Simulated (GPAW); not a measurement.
# Core-hole calculation of the O K edge in AgO (C2/c), part 2 of 3

Aim: the dependence of the O K near-edge features of AgO (C2/c) on volume.

GPAW 26.7.0; X-ray absorption from dipole matrix elements to empty bands, plane-wave PAW LDA.

So far. Step 2 (The field without a hole): The mesh shows no gap, so the system is treated as a metal and the core electron is put at the Fermi level (neutral cell).

### 4. Spectrum with XCH, O atom 3

The holes are 5.5 Å apart. In GPAW the data set carries the hole's charge, so charge=0 means a charged cell and charge=-1 a neutral one. The excited electron is kept in the cell, where it fills the lowest empty states and screens the hole. After the field has converged, empty bands are computed with the density fixed and the dipole matrix elements are summed.

The absorber has 2 Ag at 2.04 Å and 2 Ag at 2.36 Å (4-fold, site symmetry 2).

xas.py

```python
import numpy as np
from ase import Atoms
from ase.parallel import parprint, paropen
from gpaw import GPAW, PW, FermiDirac, Mixer, MixerDif, setup_paths
from gpaw.test import gen
setup_paths.insert(0, '.')
gen('O', name='fch1s', xcname='LDA', corehole=(1, 0, 1), write_xml=True)
from gpaw.mpi import world
world.barrier()

atoms = Atoms('Ag6O6',
    cell=[[-1.65237837, 0, 5.24067464],
     [5.852, 0, 0],
     [2.926, 5.217, 0]],
    scaled_positions=[[0.5, 0.33333333, 0.83333333],
     [0.5, 0.66666667, 0.16666667],
     [0.5, 0, 0.5],
     [0, 0.16666667, 0.16666667],
     [0, 0.5, 0.5],
     [0, 0.83333333, 0.83333333],
     [0.75, 0.36133333, 0.27733333],
     [0.75, 0.69466667, 0.61066667],
     [0.75, 0.028, 0.944],
     [0.25, 0.63866667, 0.72266667],
     [0.25, 0.972, 0.056],
     [0.25, 0.30533333, 0.38933333]],
    pbc=True)
atoms.calc = calc = GPAW(legacy_gpaw=True, mode=PW(500), xc='LDA', setups={6: 'fch1s'},
    kpts={'size': (3, 4, 4), 'gamma': True}, occupations=FermiDirac(0.1),
    charge=-1, mixer=Mixer(0.1, 5, 50), maxiter=150,
    convergence={'density': 0.0001}, txt='scf.txt')
energy = atoms.get_potential_energy() + calc.get_reference_energy()
ef = calc.get_fermi_level()
out = dict(energy=energy, fermi=ef, forces=atoms.get_forces().tolist())
parprint(f'all-electron energy {energy:.4f} eV, Fermi level {ef:.4f} eV')
ev = np.array([[calc.get_eigenvalues(k, s) for k in range(len(calc.get_ibz_k_points()))] for s in range(calc.get_number_of_spins())])
out['homo'], out['lumo'], out['counts'] = ev[ev < ef].max(), ev[ev > ef].min(), sorted(set((ev < ef).sum((0, 2)).tolist()))
out['filled'] = (ev[:, 0] < ef).sum(1).tolist()

from ase.units import Ha
from gpaw.xas import dipole_matrix_elements
nb = int(calc.get_number_of_electrons() / 2) + 98
top, nb = nb, nb + 8 + nb // 12
nscf = calc.fixed_density(kpts={'size': (4, 4, 4), 'gamma': True}, nbands=nb,
    convergence={'bands': top, 'eigenstates': 1e-5}, maxiter=60, txt='nscf.txt')
cell = atoms.cell.array
ops = [cell.T @ U.T @ np.linalg.inv(cell.T) for U in nscf.wfs.kd.symmetry.op_scc]
E = np.arange(-6, 34, 0.1)
fwhm = np.interp(E, [4, 25], [0.9, 3.5])
Y, X, zero, highest = 0, 0, 1e9, 1e9
for spin in range(nscf.get_number_of_spins()):
    wfs = nscf.wfs
    A = dipole_matrix_elements(wfs.setups[6])
    eps = np.zeros((wfs.kd.nibzkpts, nb))
    d = np.zeros((3, A.shape[1], wfs.kd.nibzkpts, nb), complex)
    for kpt in wfs.kpt_u:
        if kpt.s == spin and 6 in kpt.P_ani:
            eps[kpt.k] = kpt.eps_n * Ha
            d[:, :, kpt.k] = (kpt.weight * wfs.nspins / 2) ** 0.5 * np.inner(A, kpt.P_ani[6])
    world.sum(eps)
    world.sum(d)
    T = np.einsum('amkn,bmkn->abkn', d, d.conj()).real
    T = sum(np.einsum('ai,ijkn,bj->abkn', R, T, R) for R in ops) / len(ops)
    empty = eps > ef
    zero, highest = min(zero, eps[empty].min()), min(highest, eps[:, top - 1].min())
    lines = [(eps, T, empty)] if spin == 0 else lines + [(eps, T, empty)]
for eps, T, empty in lines:
    f = np.einsum('aakn->akn', T).reshape(3, -1)
    x = eps.ravel() - zero
    w = np.interp(x, E, fwhm) / 2.35482
    g = np.exp(-0.5 * ((E[:, None] - x) / w) ** 2) / (w * (2 * np.pi) ** 0.5)
    Y = Y + (f * empty.ravel()) @ g.T
    X = X + (f * ~empty.ravel()) @ g.T
out.update(E=E.round(2).tolist(), xas=Y.tolist(), xes=X.tolist(), zero=zero, valid=highest - zero, nk=len(eps), nb=nb)
for i in range(0, len(E), 10):
    parprint(f'{E[i]:7.2f}', *(f'{v:10.3e}' for v in Y[:, i]))
import json
with paropen('out.json', 'w') as f:
    json.dump(out, f)
```

On the command line:

```sh
$ OMP_NUM_THREADS=1 mpirun -n 2 gpaw python xas.py
```

Numbers of over 12 decimals in the logs are rounded to 6 here.

Log:

```text
Input parameters:
  charge: -1
  convergence: {density: 0.0001}
  kpts: {gamma: True,
         size: (3, 4, 4)}
  maxiter: 150
  mixer: {backend: pulay,
          beta: 0.1,
          method: separate,
          nmaxold: 5,
          weight: 50}
  mode: {ecut: 500.0,
         name: pw}
  occupations: {fixmagmom: False,
                name: fermi-dirac,
                width: 0.1}
  setups: {6: fch1s}

Initialize ...

[... PAW data sets ...]

Reference energy: -878403.975206  # eV

Spin-paired calculation

[... convergence settings ...]
Symmetries present (total): 1
  [... symmetry matrices ...]

48 k-points: 3 x 4 x 4 Monkhorst-Pack grid + [0.000000,1/8,1/8]
26 k-points in the irreducible part of the Brillouin zone
       k-points in crystal coordinates                weights
   0:     0.00000000    0.00000000    0.00000000          1/48
   1:     0.00000000    0.00000000    0.25000000          2/48
   2:     0.00000000    0.00000000    0.50000000          1/48
   3:     0.00000000    0.25000000   -0.25000000          2/48
   4:     0.00000000    0.25000000    0.00000000          2/48
   5:     0.00000000    0.25000000    0.25000000          2/48
   6:     0.00000000    0.25000000    0.50000000          2/48
   7:     0.00000000    0.50000000    0.00000000          1/48
   8:     0.00000000    0.50000000    0.25000000          2/48
   9:     0.00000000    0.50000000    0.50000000          1/48
          ...
  25:     0.33333333    0.50000000    0.50000000          2/48

Wave functions: Plane wave expansion
  Cutoff energy: 500.000 eV
  Number of coefficients (min, max): 4044, 4080
  Pulay-stress correction: 0.000000 eV/Ang^3 (de/decut=0.000000)
  Using FFTW library
  Wavefunction extrapolation:
    Improved wavefunction reuse through dual PAW basis

Occupation numbers: Fermi-Dirac:
  width: 0.1000  # eV

Eigensolver
   Davidson(niter=2)

Densities:
  Coarse grid: 30*32*32 grid
  Fine grid: 60*64*64 grid
  Total Charge: 0.000000

Density mixing:
  Method: separate
  Backend: pulay
  Linear mixing parameter: 0.1
  old densities: 5
  Width of damping distribution: 1.1
  Damping of long wavelength oscillations: 50

[... Hamiltonian set-up ...]
Number of atoms: 12
Number of atomic orbitals: 96
Number of bands in calculation: 88
Number of valence electrons: 139
Bands to converge: occupied

... initialized

Initializing position-dependent things.

Density initialized from atomic densities
Creating initial wave functions:
  88 bands from LCAO basis set

            O
                  O
          O      Ag
        Ag
              Ag     O
             O            Ag
                  AO
         Ag

Atomic positions and initial magnetic moments

Positions:
   0 Ag     3.562811    4.347500    2.620337    ( 0.0000,  0.0000,  0.0000)
   1 Ag     3.562811    0.869500    2.620337    ( 0.0000,  0.0000,  0.0000)
   2 Ag     0.636811    2.608500    2.620337    ( 0.0000,  0.0000,  0.0000)
   3 Ag     1.463000    0.869500    0.000000    ( 0.0000,  0.0000,  0.0000)
   4 Ag     4.389000    2.608500    0.000000    ( 0.0000,  0.0000,  0.0000)
   5 Ag     7.315000    4.347500    0.000000    ( 0.0000,  0.0000,  0.0000)
   6 O      1.686716    1.446848    3.930506    ( 0.0000,  0.0000,  0.0000)
   7 O      4.612716    3.185848    3.930506    ( 0.0000,  0.0000,  0.0000)
   8 O      1.686716    4.924848    3.930506    ( 0.0000,  0.0000,  0.0000)
   9 O      5.438905    3.770152    1.310169    ( 0.0000,  0.0000,  0.0000)
  10 O      5.438905    0.292152    1.310169    ( 0.0000,  0.0000,  0.0000)
  11 O      2.512905    2.031152    1.310169    ( 0.0000,  0.0000,  0.0000)

Unit cell:
           periodic     x           y           z      points  spacing
  1. axis:    yes   -1.652378    0.000000    5.240675    30     0.1747
  2. axis:    yes    5.852000    0.000000    0.000000    32     0.1538
  3. axis:    yes    2.926000    5.217000    0.000000    32     0.1630

  Lengths:   5.495000   5.852000   5.981519
  Angles:   60.713732  98.458747 107.500000

Effective grid spacing dv^(1/3) = 0.1733

iter:   1   -93.042756
iter:   2   -82.633964   -1.31  -1.25
iter:   3   -76.275153   -1.34  -1.41
iter:   4   -75.333105   -2.14  -1.59
iter:   5   -74.814755   -2.49  -1.65
iter:   6   -74.617193   -3.20  -1.77
iter:   7   -74.501766   -3.43  -1.94
iter:   8   -74.487768   -3.83  -2.40
iter:   9   -74.486790c  -5.04  -2.83
iter:  10   -74.485965c  -5.18  -2.93
iter:  11   -74.485529c  -5.20  -3.11
iter:  12   -74.485395c  -5.79  -3.45
iter:  13   -74.485413c  -6.20  -3.66
iter:  14   -74.485415c  -7.15  -3.93
iter:  15   -74.485426c  -6.81  -4.07c
iter:  16   -74.485426c  -7.73c -4.31c

Converged after 16 iterations.

Dipole moment: (-0.212583, -0.104367, 0.177143) |e|*Ang

Energy contributions relative to reference atoms: (reference = -878403.975206)

Kinetic:        +50.866040
Potential:      -60.394069
External:        +0.000000
XC:             -65.038079
Entropy (-ST):   -0.242828
Local:           +0.202096
SIC:             +0.000000
--------------------------
Free energy:    -74.606840
Extrapolated:   -74.485426

Showing only first 2 kpts
 Kpt  Band  Eigenvalues  Occupancy
  0    67      4.11250    2.00000
  0    68      4.87293    1.99011
  0    69      5.83109    0.02737
  0    70      5.98857    0.00573

  1    67      4.60761    1.99930
  1    68      4.93565    1.98156
  1    69      5.78038    0.04504
[...]
Fermi level: 5.40333

No gap
No difference between direct/indirect transitions

Forces in eV/Ang:
  0 Ag   -0.04523   -0.11624   -0.10334
  1 Ag    0.63942   -0.25154   -0.50042
  2 Ag   -0.57163    0.55833   -0.72723
  3 Ag   -0.63944   -0.25152    0.50044
  4 Ag    0.57165    0.55833    0.72730
  5 Ag    0.04523   -0.11622    0.10330
  6 O     0.00005   -0.72020   -0.00005
  7 O    -0.00004   -0.20848   -0.00003
  8 O     0.00004   -0.36491   -0.00001
  9 O    -0.00001    0.46879    0.00002
 10 O    -0.00004    0.22189    0.00001
 11 O     0.00004    0.23113    0.00004
Scalar-relativistic atomic LDA calculation for O (Oxygen, Z=8)
Core hole in 1s state (1s occupation: 1.0)
300 radial gridpoints.
|------------------------------------------------|
|------------------------------------------------|
[... the atom generator's iteration count ...]

Energy contributions:
-------------------------
Kinetic:      +54.046737
XC:            -5.876031
Potential:   -102.458324
-------------------------
Total:        -54.287618

state      eigenvalue         ekin         rmax
-----------------------------------------------
1s^1.0 :   -21.731873    30.611423        0.127
2s^2.0 :    -1.594915     4.066245        0.801
2p^4.0 :    -1.067100     3.825706        0.682
-----------------------------------------------
(units: Bohr and Hartree)

Generating PAW setup
Kinetic energy of the core from tauc = 30.636371
Cutoffs:
rc(s)=1.300
rc(p)=1.130
rc(d)=1.170
rc(vbar)=1.300
rc(comp)=1.260
rc(nct)=1.300

Kinetic energy of the core states: 30.611423
Charge: 1.0
Core electrons: 1.0
Valence electrons: 6.0
Pseudo-core charge: 0.000198
Shape function alpha=6.299
Pseudo-electron charge 5.280306
state    eigenvalue         norm
--------------------------------
2s(2) :    -1.594915     1.065643
*s    :    -0.594915
2p(4) :    -1.067100     0.787205
*p    :    -0.067100
*d    :     0.000000
--------------------------------

Diagonalizing with gridspacing h=0.050

state   all-electron     PAW
-------------------------------
2s:      -1.594915    -1.596334
2p:      -1.067100    -1.073375
*d:                   -0.060686
*f:                   -0.013559
-------------------------------
all-electron energy -878478.4606 eV, Fermi level 5.4033 eV
[...]
31.00  4.995e-05  4.473e-05  5.727e-05
  32.00  5.118e-05  4.189e-05  5.536e-05
  33.00  5.043e-05  4.235e-05  5.519e-05
```

Run time: 6.3 min. Hardware: 2 MPI ranks of Arm Neoverse V2, shared host; peak memory 0.71 GiB; 13 min of CPU time.

The O K spectrum, O atom 3, excited-electron core hole (neutral cell) (energy from the lowest empty level; intensity scaled to a mean of 1 over the first 20 eV; polarised curves are means over the symmetry-equivalent atoms):

| E (eV) | isotropic | ε ∥ x | ε ∥ y | ε ∥ z |
| --- | --- | --- | --- | --- |
| -2.0 | 0.00 | 0.00 | 0.00 | 0.00 |
| -1.4 | 0.00 | 0.00 | 0.00 | 0.00 |
| -0.8 | 0.07 | 0.09 | 0.04 | 0.07 |
| -0.2 | 1.07 | 1.56 | 0.69 | 0.95 |
| 0.4 | 1.93 | 3.05 | 1.19 | 1.54 |
| 1.0 | 0.47 | 0.80 | 0.28 | 0.34 |
| 1.6 | 0.11 | 0.08 | 0.19 | 0.06 |
| 2.2 | 0.20 | 0.12 | 0.32 | 0.15 |
| 2.8 | 0.44 | 0.41 | 0.52 | 0.39 |
| 3.4 | 0.78 | 0.74 | 0.82 | 0.77 |
| 4.0 | 1.30 | 1.21 | 1.46 | 1.25 |
| 4.6 | 1.88 | 1.78 | 2.11 | 1.76 |
| 5.2 | 1.95 | 1.97 | 2.26 | 1.63 |
| 5.8 | 2.14 | 2.45 | 2.47 | 1.49 |
| 6.4 | 2.18 | 2.97 | 2.09 | 1.48 |
| 7.0 | 1.65 | 2.40 | 1.28 | 1.26 |
| 7.6 | 1.16 | 1.47 | 0.84 | 1.17 |
| 8.2 | 0.94 | 0.95 | 0.74 | 1.12 |
| 8.8 | 0.82 | 0.74 | 0.73 | 0.99 |
| 9.4 | 0.79 | 0.68 | 0.73 | 0.95 |
| 10.0 | 0.88 | 0.74 | 0.74 | 1.15 |
| 10.6 | 0.92 | 0.77 | 0.67 | 1.33 |
| 11.2 | 0.85 | 0.73 | 0.59 | 1.24 |
| 11.8 | 0.80 | 0.71 | 0.58 | 1.09 |
| 12.4 | 0.82 | 0.75 | 0.63 | 1.09 |
| 13.0 | 0.90 | 0.80 | 0.66 | 1.24 |
| 13.6 | 0.96 | 0.78 | 0.66 | 1.43 |
| 14.2 | 0.97 | 0.72 | 0.65 | 1.55 |
| 14.8 | 0.95 | 0.67 | 0.66 | 1.52 |
| 15.4 | 0.88 | 0.61 | 0.71 | 1.33 |
| 16.0 | 0.80 | 0.55 | 0.79 | 1.06 |
| 16.6 | 0.74 | 0.50 | 0.90 | 0.82 |
| 17.2 | 0.71 | 0.48 | 0.99 | 0.67 |
| 17.8 | 0.72 | 0.50 | 1.05 | 0.59 |
| 18.4 | 0.74 | 0.55 | 1.08 | 0.59 |
| 19.0 | 0.78 | 0.61 | 1.10 | 0.62 |
| 19.6 | 0.84 | 0.69 | 1.15 | 0.67 |
| 20.2 | 0.92 | 0.82 | 1.21 | 0.71 |
| 20.8 | 1.01 | 1.02 | 1.29 | 0.74 |
| 21.4 | 1.11 | 1.25 | 1.35 | 0.75 |
| 22.0 | 1.19 | 1.47 | 1.36 | 0.75 |
| 22.6 | 1.22 | 1.62 | 1.30 | 0.74 |
| 23.2 | 1.19 | 1.66 | 1.19 | 0.73 |
| 23.8 | 1.11 | 1.58 | 1.05 | 0.71 |
| 24.4 | 1.01 | 1.42 | 0.92 | 0.68 |
| 25.0 | 0.91 | 1.24 | 0.84 | 0.66 |
| 25.6 | 0.84 | 1.07 | 0.80 | 0.64 |
| 26.2 | 0.79 | 0.94 | 0.81 | 0.63 |
| 26.8 | 0.79 | 0.86 | 0.85 | 0.65 |
| 27.4 | 0.81 | 0.82 | 0.90 | 0.71 |
| 28.0 | 0.84 | 0.81 | 0.94 | 0.79 |
| 28.6 | 0.88 | 0.81 | 0.96 | 0.88 |
| 29.2 | 0.91 | 0.83 | 0.94 | 0.96 |
| 29.8 | 0.92 | 0.85 | 0.91 | 1.01 |
| 30.4 | 0.92 | 0.87 | 0.85 | 1.03 |
| 31.0 | 0.90 | 0.89 | 0.80 | 1.02 |
| 31.6 | 0.89 | 0.91 | 0.76 | 1.00 |

Main maxima below 24 eV (height): 0.3 eV (2.02), 6.1 eV (2.25), 10.5 eV (0.92), 14.1 eV (0.97) and 22.6 eV (1.22). A K edge sees empty p states on the absorber.

The total-energy difference is 532.79 eV. One term is added: -8.83 eV, since the hole is spin-paired here and a spin-polarised one costs that much less in the free atom (computed apart). The photon energy is then 523.96 eV. The functional leaves an error in such absolute values: in the free atom LDA prices this hole 4.1 eV below PBE (computed apart), and PBE is itself good to a few eV.

### 5. Reference energy of the supercell

The cell changes for the next run, so it gets a reference energy of its own.

The cell differs from the one that the last finished run ended in (a 5.495 → 5.325 Å, b 5.852 → 5.671 Å, c 5.982 → 5.796 Å).

scf.py

```python
import numpy as np
from ase import Atoms
from ase.parallel import parprint, paropen
from gpaw import GPAW, PW, FermiDirac, Mixer, MixerDif, setup_paths
from gpaw.test import gen
setup_paths.insert(0, '.')
gen('O', name='nch1s', xcname='LDA', corehole=(1, 0, 0), write_xml=True)
from gpaw.mpi import world
world.barrier()

atoms = Atoms('Ag6O6',
    cell=[[-1.60124074, 0, 5.07848681],
     [5.67089294, 0, 0],
     [2.83544647, 5.05554485, 0]],
    scaled_positions=[[0.5, 0.33333333, 0.83333333],
     [0.5, 0.66666667, 0.16666667],
     [0.5, 0, 0.5],
     [0, 0.16666667, 0.16666667],
     [0, 0.5, 0.5],
     [0, 0.83333333, 0.83333333],
     [0.75, 0.36133333, 0.27733333],
     [0.75, 0.69466667, 0.61066667],
     [0.75, 0.028, 0.944],
     [0.25, 0.63866667, 0.72266667],
     [0.25, 0.972, 0.056],
     [0.25, 0.30533333, 0.38933333]],
    pbc=True)
atoms.calc = calc = GPAW(legacy_gpaw=True, mode=PW(500), xc='LDA', setups={6: 'nch1s'},
    kpts={'size': (3, 4, 4), 'gamma': True}, occupations=FermiDirac(0.1),
    charge=0, mixer=Mixer(0.1, 5, 50), maxiter=150,
    convergence={'density': 0.0001}, txt='scf.txt')
energy = atoms.get_potential_energy() + calc.get_reference_energy()
ef = calc.get_fermi_level()
out = dict(energy=energy, fermi=ef, forces=atoms.get_forces().tolist())
parprint(f'all-electron energy {energy:.4f} eV, Fermi level {ef:.4f} eV')
ev = np.array([[calc.get_eigenvalues(k, s) for k in range(len(calc.get_ibz_k_points()))] for s in range(calc.get_number_of_spins())])
out['homo'], out['lumo'], out['counts'] = ev[ev < ef].max(), ev[ev > ef].min(), sorted(set((ev < ef).sum((0, 2)).tolist()))
out['filled'] = (ev[:, 0] < ef).sum(1).tolist()
import json
with paropen('out.json', 'w') as f:
    json.dump(out, f)
```

On the command line:

```sh
$ OMP_NUM_THREADS=1 mpirun -n 2 gpaw python scf.py
```

Log:

```text
Input parameters:
  convergence: {density: 0.0001}
  kpts: {gamma: True,
         size: (3, 4, 4)}
  maxiter: 150
  mixer: {backend: pulay,
          beta: 0.1,
          method: separate,
          nmaxold: 5,
          weight: 50}
  mode: {ecut: 500.0,
         name: pw}
  occupations: {fixmagmom: False,
                name: fermi-dirac,
                width: 0.1}
  setups: {6: nch1s}

Initialize ...

[...]
2s(2) :    -0.872866     1.079797
*s    :     0.127134
2p(4) :    -0.337925     0.876472
*p    :     0.662075
*d    :     0.000000
--------------------------------

Diagonalizing with gridspacing h=0.050

state   all-electron     PAW
-------------------------------
2s:      -0.872866    -0.873954
2p:      -0.337925    -0.341740
*d:                    0.050276
*f:                    0.077289
-------------------------------
all-electron energy -879011.3766 eV, Fermi level 6.7937 eV
[key lines of the parts left out:]
Converged after 11 iterations.
Dipole moment: (-0.000000, -0.000000, 0.000000) |e|*Ang
Free energy:    -56.833416
Fermi level: 6.79371
```

Elapsed: 79 s, on 2 MPI ranks; peak memory 0.36 GiB; 2.6 min of CPU time.

Reference energy: -879011.377 eV with the cores included.

### 6. Spectrum with XCH, O atom 3

Shorter bonds are expected to push antibonding states and scattering resonances up, and longer ones down; the cell is scaled to test that.

Changed against the first core-hole run: volume scale from 1 to 0.91.

xas.py: that of step 4 with these lines changed.

```diff
@@ -11,5 +11,5 @@
 atoms = Atoms('Ag6O6',
-    cell=[[-1.65237837, 0, 5.24067464],
-     [5.852, 0, 0],
-     [2.926, 5.217, 0]],
+    cell=[[-1.60124074, 0, 5.07848681],
+     [5.67089294, 0, 0],
+     [2.83544647, 5.05554485, 0]],
     scaled_positions=[[0.5, 0.33333333, 0.83333333],
@@ -41,3 +41,3 @@
 from gpaw.xas import dipole_matrix_elements
-nb = int(calc.get_number_of_electrons() / 2) + 98
+nb = int(calc.get_number_of_electrons() / 2) + 90
 top, nb = nb, nb + 8 + nb // 12
```

On the command line:

```sh
$ OMP_NUM_THREADS=1 mpirun -n 2 gpaw python xas.py
```

Log:

```text
Input parameters:
  charge: -1
  convergence: {density: 0.0001}
  kpts: {gamma: True,
         size: (3, 4, 4)}
  maxiter: 150
  mixer: {backend: pulay,
          beta: 0.1,
          method: separate,
          nmaxold: 5,
          weight: 50}
  mode: {ecut: 500.0,
         name: pw}
  occupations: {fixmagmom: False,
                name: fermi-dirac,
                width: 0.1}
  setups: {6: fch1s}

Initialize ...

[...]
*p    :    -0.067100
*d    :     0.000000
--------------------------------

Diagonalizing with gridspacing h=0.050

state   all-electron     PAW
-------------------------------
2s:      -1.594915    -1.596334
2p:      -1.067100    -1.073375
*d:                   -0.060686
*f:                   -0.013559
-------------------------------
all-electron energy -878478.2023 eV, Fermi level 6.8501 eV
[...]
32.00  4.926e-05  4.753e-05  5.714e-05
  33.00  5.059e-05  4.291e-05  5.596e-05
[key lines of the parts left out:]
Converged after 16 iterations.
Dipole moment: (-0.208276, -0.105305, 0.176874) |e|*Ang
Free energy:    -74.336345
Fermi level: 6.85009
```

Elapsed: 5.6 min, on 2 MPI ranks; peak memory 0.65 GiB; 11 min of CPU time.

| E (eV) | first run | this run |
| --- | --- | --- |
| -2.0 | 0.00 | 0.00 |
| -1.0 | 0.02 | 0.02 |
| 0.0 | 1.64 | 1.70 |
| 1.0 | 0.47 | 0.61 |
| 2.0 | 0.16 | 0.13 |
| 3.0 | 0.55 | 0.42 |
| 4.0 | 1.30 | 1.20 |
| 5.0 | 1.97 | 2.00 |
| 6.0 | 2.23 | 1.99 |
| 7.0 | 1.65 | 1.91 |
| 8.0 | 0.98 | 1.17 |
| 9.0 | 0.79 | 0.85 |
| 10.0 | 0.88 | 0.80 |
| 11.0 | 0.88 | 0.92 |
| 12.0 | 0.80 | 0.78 |
| 13.0 | 0.90 | 0.78 |
| 14.0 | 0.97 | 0.90 |
| 15.0 | 0.93 | 0.93 |
| 16.0 | 0.80 | 0.88 |
| 17.0 | 0.72 | 0.77 |
| 18.0 | 0.72 | 0.72 |
| 19.0 | 0.78 | 0.74 |
| 20.0 | 0.89 | 0.80 |
| 21.0 | 1.05 | 0.91 |
| 22.0 | 1.19 | 1.07 |
| 23.0 | 1.21 | 1.19 |
| 24.0 | 1.08 | 1.19 |
| 25.0 | 0.91 | 1.06 |
| 26.0 | 0.80 | 0.89 |
| 27.0 | 0.79 | 0.78 |
| 28.0 | 0.84 | 0.74 |
| 29.0 | 0.90 | 0.78 |
| 30.0 | 0.92 | 0.85 |
| 31.0 | 0.90 | 0.90 |
| 32.0 | 0.88 | 0.90 |

The scaled spectrum changes by 9 % r.m.s. Another feature, at 0.3 eV (2.17), becomes the highest below 16 eV; the one at 6.1 eV (2.25) is now at 6.5 eV (2.14).

The photon energy of the zero moves by +0.38 eV.

[end of part 2 of 3]

[Banner, clock and machine lines of the logs are left out without a mark of their own.]

[Logs are printed without paths, hosts, clocks, repeated set-up lines and the standing remarks that a program may print on its own settings, such as how far it seeks lower states.]

[Hosts, paths, dates, database ids (printed as entryN), source tags and the programs' standing remarks are cut or masked in the printed files.]

[Lists of maxima count a maximum above −3 eV only where it reaches 4 % of the highest in the window and stands out from its surroundings by 2 % of it (1.5 % where it reaches 55 %); shoulders and weaker maxima are passed over, and of the rest the first, up to two pre-edge ones and the few strongest are named.]
